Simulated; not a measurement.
# The valence band of HfO2 as photoemission sees it

What would valence photoemission of HfO2 look like, and what sets its shape?

Program: an electronic-structure code. Level of theory: DFT, PBEsol, plane-wave PAW, default files, scalar-relativistic, in the first sound run; inputs show where later runs differ. Results are calculated unless marked as measured.

## 1. The starting structure

It takes space group P2_1/c (No. 14, monoclinic). The conventional cell has a = 5.118 Å, b = 5.186 Å, c = 5.284 Å, α = 90.00°, β = 99.35°, γ = 90.00°. Hf has 7 O at 2.03 to 2.25 Å nearest. O has 3 Hf at 2.03 to 2.12 Å nearest. O has 4 Hf at 2.14 to 2.25 Å nearest. Farther neighbours and most contacts between anions are not listed.

## 2. Self-consistent run, DOS and bands

The base run gives the projected DOS, from which the spectra are built. The DOS is taken on a denser mesh than the density.

Input file input.yaml:

```yaml
crystal:
  lattice:
    - [5.118, 0.0, 0.0]
    - [0.0, 5.1857, 0.0]
    - [-0.8586630598, 0.0, 5.2138671406]
  atoms:
    - { symbol: Hf, position: [0.2755, 0.4603, 0.708] }
    - { symbol: Hf, position: [0.7245, 0.9603, 0.792] }
    - { symbol: Hf, position: [0.7245, 0.5397, 0.292] }
    - { symbol: Hf, position: [0.2755, 0.0397, 0.208] }
    - { symbol: O, position: [0.0742, 0.1684, 0.8467] }
    - { symbol: O, position: [0.9258, 0.6684, 0.6533] }
    - { symbol: O, position: [0.9258, 0.8316, 0.1533] }
    - { symbol: O, position: [0.0742, 0.3316, 0.3467] }
    - { symbol: O, position: [0.4487, 0.7419, 0.9801] }
    - { symbol: O, position: [0.5513, 0.2419, 0.5199] }
    - { symbol: O, position: [0.5513, 0.2581, 0.0199] }
    - { symbol: O, position: [0.4487, 0.7581, 0.4801] }
kpoints:
  mp_grid: { grid: [6, 4, 4] }
  band_path:
    path:
      - [0.0, 0.0, 0.0]
      - [0.0, 0.5, 0.0]
      - [0.0, 0.5, 0.5]
      - [0.0, 0.0, 0.5]
      - [0.0, 0.0, 0.0]
      - [-0.5, 0.0, 0.5]
      - [-0.5, 0.5, 0.5]
      - [0.0, 0.5, 0.0]
      - [-0.5, 0.5, 0.0]
      - [-0.5, 0.0, 0.0]
    npoints: 10
scf:
  occupations: { method: fermi_dirac, width: 0.02 }
  n_extra_bands: 28
hamiltonian:
  xc: pbesol
  pseudopotentials: { kind: paw }
output:
  forces: true
  stress: true
  dos:
    projected: true
    de: 0.05
    e_range: [-30, 12]
    nscf_kmesh: { grid: [8, 8, 8] }
  fatbands: true
```

Command:

```sh
$ dft run input.yaml --threads 4 --pin off --max-ram 8192MiB --backend cpu --events-out ev --progress --plain --runs-dir out
```

Numbers of over 12 decimals in the logs are rounded to 6 here.

The log of the run:

```text
scf.n_extra_bands = 28 over 76 filled bands (N_el = 152.0): the run solves 104 bands
Engine: dft, aarch64-unknown-linux-gnu
Pseudopotentials: kind: paw
Pseudopotential: Hf, paw, valence charge 26, recommended cutoff 420 eV (normal), Hf.paw
Pseudopotential: O, paw, valence charge 6, recommended cutoff 420 eV (normal), O.paw
Functional definition: PBEsol
  exchange = pbesol_x
  correlation = pbesol_c
Crystal: 12 atoms, lattice volume = 138.378 Å³
Basis set: ecut = 420 eV, 2699 PW (Γ), exchange–correlation on 72×72×72 points (8 copies of the dense FFT grid, shifted against one another)
Bands: 104, of which v1, the nominal top of the filled ones, is band 76 counted from 1 (75 counted from 0)
Symmetry: 4 space group operations
Space group: P21/c (ITA 14), of the structure as read, at distance tolerance 5.2e-5 Å
k-points: 42 of 96
Non-local potential: Hf, projectors of the file, l = 0: 3, l = 1: 2, l = 2: 2, l = 3: 3
Non-local potential: O, projectors of the file, l = 0: 2, l = 1: 2, l = 2: 1
PAW form: soft (Blöchl's): semilocal exchange-correlation on the pseudo side does not see the compensation charge
PAW frozen core: Hf, regenerated for the run's functional, and the local potential with it (the file was generated under x = pbe(κ = 0.804, μ = 0.219515), c = pbe(β = 0.066725))
PAW frozen core: O, regenerated for the run's functional, and the local potential with it (the file was generated under x = pbe(κ = 0.804, μ = 0.219515), c = pbe(β = 0.066725))
PAW one-centre angular grid: Hf, 590 points (default); XC on 64 Gauss nodes
PAW one-centre angular grid: O, 110 points (default); XC on 64 Gauss nodes
Initial density: superposition of atomic densities (neutral atoms: chi_scale 0, normalization atom), corrected by the library's trained network
Initial wavefunctions: pseudopotential atomic-orbital guess
Functional: x = pbesol(κ = 0.804, μ = 0.123457), c = pbesol(β = 0.046)
SCF iter   1: F=—  HF=-66901.211893 eV  |F-HF|=—  |Δ(HF+E_count)|=         —  Δρ=1.85e-2  dr2=3.88e-1  ethr=1.77e-3  ⟨swp⟩=5.6  Hψ=13835  notcnv=0  defer=557
preconditioner: auto → Resta (q_TF=auto, 2.771 Å⁻¹)  ε∞=4.5  [insulator: Δε(μ)=3.841 eV  Ē_g=20.180 eV  σ=0.020 eV  W_gap=1.00  n_scr=52 (ndim 8)  ℏωp=37.9 eV  f_vac=0.076  D(μ)=0.00/eV (n_scr^D=0)  ε∞_Penn≈4.5]
SCF iter   2: F=—  HF=-66901.114052 eV  |F-HF|=—  |Δ(HF+E_count)|=   9.78e-2  Δρ=3.20e-3  dr2=5.63e-3  ethr=2.55e-4  ⟨swp⟩=2.0  Hψ=7020  notcnv=0  defer=918
SCF iter   3: F=—  HF=-66901.113793 eV  |F-HF|=—  |Δ(HF+E_count)|=   2.58e-4  Δρ=1.50e-3  dr2=1.52e-3  ethr=3.71e-6  ⟨swp⟩=2.0  Hψ=6208  notcnv=0  defer=918
SCF iter   4: F=—  HF=-66901.114246 eV  |F-HF|=—  |Δ(HF+E_count)|=   4.52e-4  Δρ=5.88e-4  dr2=3.23e-4  ethr=1.00e-6  ⟨swp⟩=2.9  Hψ=7573  notcnv=0  defer=918
SCF iter   5: F=—  HF=-66901.114150 eV  |F-HF|=—  |Δ(HF+E_count)|=   9.55e-5  Δρ=1.32e-4  dr2=2.03e-5  ethr=2.13e-7  ⟨swp⟩=2.2  Hψ=6546  notcnv=0  defer=918
SCF iter   6: F=—  HF=-66901.114162 eV  |F-HF|=—  |Δ(HF+E_count)|=   1.13e-5  Δρ=3.03e-5  dr2=1.14e-6  ethr=1.34e-8  ⟨swp⟩=2.0  Hψ=6642  notcnv=0  defer=918
SCF iter   7: F=—  HF=-66901.114162 eV  |F-HF|=—  |Δ(HF+E_count)|=   5.61e-7  Δρ=2.47e-5  dr2=7.08e-7  ethr=6.58e-11  ⟨swp⟩=10.6  Hψ=23011  notcnv=0
SCF iter   8: F=-66901.114162 eV  HF=-66901.114162 eV  |F-HF|=1.34e-9  |Δ(HF+E_count)|=   1.05e-7  Δρ=5.12e-6  dr2=3.99e-8  ethr=6.58e-11  ⟨swp⟩=3.2  Hψ=15340  notcnv=0
SCF 1 converged in 8 iterations: F = -66901.114162 eV  dr2 = 3.99e-8
  greatest PAW one-centre occupation: 0.999 electrons in one spin orbital (limit 2), on the Hf atom at site 3 (counted from 0), in its partial waves of l = 3
NSCF: frozen V_eff on 91 k-points
NSCF: frozen V_eff on 170 k-points
SCF converged after 8 iterations
Free energy (F): -66901.114162 eV
Harris-Foulkes:  -66901.114162 eV  (|F-HF|=1.34e-9)
Internal energy: -66901.114162 eV  (E = F + TS)
E sigma→0 (E₀):  -66901.114162 eV
Fermi energy:    15.994662 eV
--- Per-component energies (eV) ---
  E_band       = -6.254552
  E_kinetic    = 3084.809722
  E_local      = -24609.836703  (includes V_loc(G=0)·N_el)
  E_nonlocal   = -4562.281618
  E_hartree    = 11246.370947
  E_xc         = -1773.360394
  E_vxc        = -1811.788629  (∫ρ·V_xc dr)
  E_paw        = -28446.760721  (= ΣΔE_a)
  E_vpaw       = 5400.076645  (= ΣTr[D̂ρ^β])
  E_aug_tail   = 0.019787  (compensation charges beyond the density's cutoff)
  E_ewald      = -21845.361851
  E_core_change = 5.286670  (= ΣΔE_core)
  E_smearing   = -0.000000  (= −TS)
  E_closure    = 0.000000  (closes the sum)
  Σ components = -66901.114162   (vs F -66901.114162, Δ=0.00e0)
--- Forces (eV/Å), atoms counted from 1 ---
  atom   1  Hf     0.19655409    -0.05335589     0.05076109
  atom   2  Hf    -0.19655409    -0.05335589    -0.05076109
  atom   3  Hf    -0.19655409     0.05335589    -0.05076109
  atom   4  Hf     0.19655409     0.05335589     0.05076109
  atom   5  O     -0.39209013    -0.19269257    -0.09590677
  atom   6  O      0.39209013    -0.19269257     0.09590677
  atom   7  O      0.39209013     0.19269257     0.09590677
  atom   8  O     -0.39209013     0.19269257    -0.09590677
  atom   9  O     -0.07372440     0.03435402    -0.07604575
  atom  10  O      0.07372440     0.03435402     0.07604575
  atom  11  O      0.07372440    -0.03435402     0.07604575
  atom  12  O     -0.07372440    -0.03435402    -0.07604575
  max |Σ_I F_I| component: 7.63e-17 eV/Å
--- Stress (GPa, compression-positive) ---
       -1.643331       0.000000       0.030547
        0.000000      -2.232064       0.000000
        0.030546       0.000000      -0.973299
  P = ⅓ Tr σ = -1.6162 GPa (-16.162 kbar)
--- Band table (eV; the first three rows and the last of 42) ---
  k-point 0: bands = [... 72 lower, 13.4693, 13.4872, 13.8274, 13.9667, 18.4401, 19.0264, 19.2058, 19.4238, ... 24 higher]
  k-point 1: bands = [... 72 lower, 13.1834, 13.4119, 13.6460, 13.7524, 18.5382, 18.8982, 19.0268, 19.4642, ... 24 higher]
  k-point 2: bands = [... 72 lower, 13.1772, 13.1772, 13.4930, 13.4930, 18.7080, 18.7080, 19.1536, 19.1536, ... 24 higher]
  k-point 41: bands = [... 72 lower, 12.9512, 12.9512, 13.2456, 13.2456, 18.5064, 18.5064, 19.2125, 19.2125, ... 24 higher]
```

Run time: 66 s. Hardware: 4 threads of Arm Neoverse V2, shared host; peak memory 1.4 GiB; 4.4 min of CPU time.

The column dr2 measures how far the density is from self-consistency, as an energy; F and HF (Harris–Foulkes) agree once it is small.

Numbers from this step:

| Property | Result |
| --- | --- |
| free energy | -66901.1142 eV |
| Fermi energy | 15.99 eV |
| symmetry operations | 4 |
| pressure | -1.616 GPa |
| gap on the k-mesh | 4.045 eV |
| zero of energy | valence-band maximum |
| share of occupied states in no projected shell | 0.003 of the occupied states in the window |
| gap on the path | 4.045 eV |
| least direct gap on the path | 4.141 eV |
| valence top on path | 0 eV |

The electronic bands at the labelled points (eV, zero at the valence-band maximum; v1 is the highest filled band, c1 the lowest empty one):

```
  point     v4     v3     v2     v1    c1    c2    c3    c4
      Γ  -0.50  -0.48  -0.14   0.00  4.47  5.06  5.24  5.46
halfway  -0.84  -0.80  -0.22  -0.21  4.97  5.11  5.17  5.37
      Z  -0.79  -0.79  -0.41  -0.41  5.04  5.04  5.54  5.54
halfway  -0.77  -0.77  -0.51  -0.51  5.01  5.01  5.26  5.26
      D  -0.91  -0.91  -0.60  -0.60  4.93  4.93  5.08  5.08
halfway  -0.77  -0.77  -0.58  -0.58  4.80  4.80  5.26  5.26
      B  -0.79  -0.79  -0.47  -0.47  4.74  4.74  5.19  5.19
halfway  -0.78  -0.56  -0.32  -0.21  4.57  4.93  5.06  5.50
      Γ  -0.50  -0.48  -0.14   0.00  4.47  5.06  5.24  5.46
halfway  -0.82  -0.65  -0.49  -0.16  4.66  4.71  5.14  5.40
      A  -0.94  -0.94  -0.50  -0.50  4.37  4.37  5.51  5.51
halfway  -0.82  -0.82  -0.62  -0.62  4.40  4.40  5.38  5.38
      E  -1.02  -1.02  -0.72  -0.72  4.54  4.54  5.25  5.25
halfway  -0.98  -0.98  -0.61  -0.61  4.76  4.76  5.41  5.41
      Z  -0.79  -0.79  -0.41  -0.41  5.04  5.04  5.54  5.54
halfway  -0.80  -0.80  -0.62  -0.62  4.84  4.84  5.38  5.38
     C2  -0.86  -0.86  -0.57  -0.57  4.77  4.77  5.24  5.24
halfway  -0.88  -0.62  -0.60  -0.34  4.36  4.73  5.23  5.43
     Y2  -0.66  -0.54  -0.47  -0.10  4.04  5.11  5.21  5.23
```

Of the projections kept (Hf s, Hf d, Hf f, O s, O p, not projected), the largest for each band there; the rest of the weight can lie on other orbitals:

```
point        v4        v3        v2        v1         c1         c2         c3         c4
    Γ  O p 0.92  O p 0.95  O p 0.96  O p 0.99  Hf d 0.79  Hf d 0.95  Hf d 0.79  Hf d 0.82
    Z  O p 0.89  O p 0.89  O p 0.95  O p 0.95  Hf d 0.73  Hf d 0.73  Hf d 0.86  Hf d 0.86
    D  O p 0.92  O p 0.92  O p 0.93  O p 0.93  Hf d 0.86  Hf d 0.86  Hf d 0.89  Hf d 0.89
    B  O p 0.94  O p 0.94  O p 0.95  O p 0.95  Hf d 0.80  Hf d 0.80  Hf d 0.93  Hf d 0.93
    Γ  O p 0.92  O p 0.95  O p 0.96  O p 0.99  Hf d 0.79  Hf d 0.95  Hf d 0.79  Hf d 0.82
    A  O p 0.92  O p 0.92  O p 0.95  O p 0.95  Hf d 0.87  Hf d 0.87  Hf d 0.79  Hf d 0.79
```

The DOS has structure finer than the step of the table below, so its rows give means over 1 eV, whole bins alone (the curve runs from -19.5 to 12.4 eV). Peaks (eV: height): total -10.1: 500; Hf 4f -10.1: 498; O 2p -4.3: 9.68, -1.5: 12.6, -1.0: 13.4, -0.8: 13.7; Hf 5d 5.4: 8.34, 5.7: 8.09, 6.2: 7.81, 6.6: 6.57; Hf 6s -17.2: 0.696, 10.0: 0.702, 11.0: 1.02, 11.6: 0.941.

* holds the states left over by the projection beside any projected weight of its own. DOS against E, zero at the valence-band maximum; means over each step; values in states/eV/cell:

```
E (eV)   total    Hf 4f     O 2p    Hf 5d    Hf 6s   Hf 6p*     O 2s
   -18   0.475   6.7e-4  0.00202  0.00712    0.147  0.00700    0.311
   -17    5.97   0.0189   0.0273    0.740    0.543    0.131     4.50
   -16    9.56   0.0765   0.0220     1.07    0.193    0.311     7.87
   -15       0        0        0        0        0        0        0
   -14       0        0        0        0        0        0        0
   -13       0        0        0        0        0        0        0
   -12       0        0        0        0        0        0        0
   -11       0        0        0        0        0        0        0
   -10    56.0     55.7    0.207   0.0336   0.0114  0.00700   0.0626
    -9       0        0        0        0        0        0        0
    -8       0        0        0        0        0        0        0
    -7       0        0        0        0        0        0        0
    -6  0.0260        0   0.0174  0.00567  0.00260   1.4e-4   1.4e-4
    -5    5.11   0.0171     3.50     1.20    0.295   0.0491   0.0489
    -4    10.2   0.0328     7.29     2.42    0.218    0.155   0.0858
    -3    7.94   0.0418     6.25     1.23    0.163    0.143    0.111
    -2    10.1   0.0529     8.48     1.19    0.142    0.169    0.107
    -1    12.5   0.0578     11.4    0.774   0.0568    0.222   0.0534
     0    2.06  0.00773     1.96   0.0578  0.00317   0.0268  0.00538
     1       0        0        0        0        0        0        0
     2       0        0        0        0        0        0        0
     3       0        0        0        0        0        0        0
     4   0.792        0   0.0920    0.663   0.0187   0.0147  0.00391
     5    6.84  0.00210    0.765     5.67    0.148    0.176   0.0816
     6    7.84  0.00184     1.00     6.18    0.169    0.267    0.218
     7    6.83  0.00153    0.939     4.75    0.362    0.315    0.464
     8    6.33  0.00153    0.874     4.11    0.363    0.352    0.634
     9    5.87  0.00142    0.987     3.50    0.427    0.450    0.502
    10    5.62  0.00155     1.25     3.12    0.527    0.487    0.227
    11    4.21  0.00111    0.881     1.73    0.752    0.777   0.0659
```

This run's widths, added to any smearing of the DOS itself: Gaussian 0.2 eV, Lorentzian 0.2 eV plus 0.03 an eV of depth. The intensity by binding energy, zero at the valence-band maximum; values in % of the maximum within 13 eV:

```
binding energy (eV)  21.2 eV  40.8 eV  100 eV  1486.7 eV  5950 eV
                 -1     2.22     2.19   0.331     0.0692   0.0980
                  0     15.9     16.2    2.13      0.126    0.220
                  1     99.6     99.2    12.6      0.502     1.32
                  2     83.7     79.1    9.83      0.587     1.87
                  3     66.5     60.6    7.42      0.581     1.91
                  4     83.5     70.8    8.22      0.819     3.04
                  5     42.7     36.3    4.39      0.608     1.87
                  6     4.32     3.87   0.860      0.457    0.582
                  7     1.58     1.64   0.914      0.753    0.802
                  8    0.878     1.31    1.72       1.62     1.65
                  9    0.570     2.30    5.88       5.81     5.84
                 10        -     27.8    92.3       92.3     92.3
                 11        -     2.82    8.17       8.10     8.14
                 12        -     1.01    2.01       1.93     1.98
                 13        -    0.807   0.985      0.860    0.947
                 14        -     1.09   0.765      0.526    0.703
                 15        -     2.94    1.28      0.515     1.09
                 16        -     20.5    7.43       1.85     6.12
                 17        -     11.4    4.01       1.03     3.53
                 18        -     2.46   0.981      0.307    0.881
                 19        -    0.797   0.347      0.146    0.308
```

Maxima picked by a test of local sharpness, so broad peaks and shoulders can be missing; peaks within 0.45 eV of a curve's cut are left out. Valence peaks, by row:

```
photon energy (eV)  binding energy (eV)  height (% of the maximum within 13 eV)  main shell  its share (%)
              21.2                4.218                                    90.3        O 2p           63.9
              21.2                2.718                                   71.73        O 2p          77.14
              21.2                1.468                                   97.46        O 2p          85.27
              21.2               0.9183                                     100        O 2p          90.23
              40.8                16.12                                   21.01        O 2s          70.85
              40.8                10.07                                   30.05       Hf 4f          90.37
              40.8                4.218                                   75.75        O 2p          80.66
              40.8                2.668                                    66.2        O 2p          88.76
              40.8               0.9183                                     100        O 2p          95.54
               100                16.07                                   7.574        O 2s          93.26
               100                10.07                                     100       Hf 4f          99.57
               100                4.218                                   8.715        O 2p          90.94
               100               0.9183                                   12.75        O 2p          97.18
              1487                10.07                                     100       Hf 4f          99.96
              5950                16.07                                   6.258        O 2s          74.24
              5950                10.07                                     100       Hf 4f          99.85
```

Shapes are the site's partial DOS without matrix elements, which overweights lines from ligand s bands. Table of intensity by emission energy less the core level's binding energy, zero at the valence-band maximum; read off at these points; values in % of the unpolarised maximum:

```
emission energy less the core level's binding energy (eV)  Hf L-beta5     O K  O K, E along x  O K, E along y  O K, E along z
                                                    -19.0        18.2  0.0659          0.0673          0.0647          0.0656
                                                    -18.0        25.0   0.114           0.122           0.107           0.111
                                                    -17.0        31.3   0.255           0.271           0.239           0.256
                                                    -16.3        33.0   0.285           0.311           0.256           0.289
                                                    -16.0        32.8   0.260           0.283           0.232           0.264
                                                    -15.0        28.6   0.134           0.138           0.130           0.136
                                                    -14.0        23.1   0.131           0.132           0.131           0.131
                                                    -13.0        19.4   0.159           0.159           0.160           0.159
                                                    -12.0        17.9   0.217           0.217           0.220           0.216
                                                    -11.0        18.3   0.501           0.503           0.513           0.487
                                                    -10.0        20.4    1.73            1.73            1.78            1.68
                                                     -9.0        24.7   0.581           0.575           0.591           0.577
                                                     -8.0        32.2   0.668           0.655           0.680           0.668
                                                     -7.0        44.5    1.17            1.13            1.20            1.18
                                                     -6.0        63.0    4.13            3.71            4.29            4.39
                                                     -5.0        84.4    33.5            30.1            36.7            33.5
                                                     -4.0        98.4    63.1            68.0            60.1            61.2
                                                     -3.5       100.0    60.1            63.3            57.5            59.6
                                                     -3.0        98.2    60.9            60.5            61.6            60.4
                                                     -2.0        86.9    80.1            77.7            81.0            81.6
                                                     -1.0        69.5    99.1             101            95.9             100
                                                      0.0        50.8    25.8            25.0            26.4            26.0
                                                      1.0        35.6    2.06            2.03            2.07            2.08
```

Sums over each group's atoms; left-over states aren't shared out by site. Site centres, by row:

```
group  element  shell  occupied states  centre of occupied part (eV)  centre up to the window's top (eV)
  Hf1       Hf     6s            1.773                        -10.29                               2.842
  Hf1       Hf     5d            8.728                        -6.039                                4.31
  Hf1       Hf     4f            55.98                        -10.07                              -10.06
   O5        O     2s            6.527                        -15.73                              -12.19
   O5        O     2p            19.47                        -2.264                             -0.6205
   O9        O     2s            6.621                        -16.11                              -12.69
   O9        O     2p            19.65                        -2.663                              -1.039
```

[end of part 1 of 3]

[Logs are printed without paths, hosts, clocks, repeated set-up lines and the standing remarks that a program may print on its own settings, such as how far it seeks lower states.]

[Hosts, paths, dates, database ids (printed as entryN), source tags and the programs' standing remarks are cut or masked in the printed files.]

[Maps of the electrostatic potential energy from the program leave out the sawtooth potential of an applied field or a dipole correction, so their vacuum need not be flat; work functions include it.]

[Peak lists hold at most the 14 tallest peaks of each spectrum; further lines can be left out.]
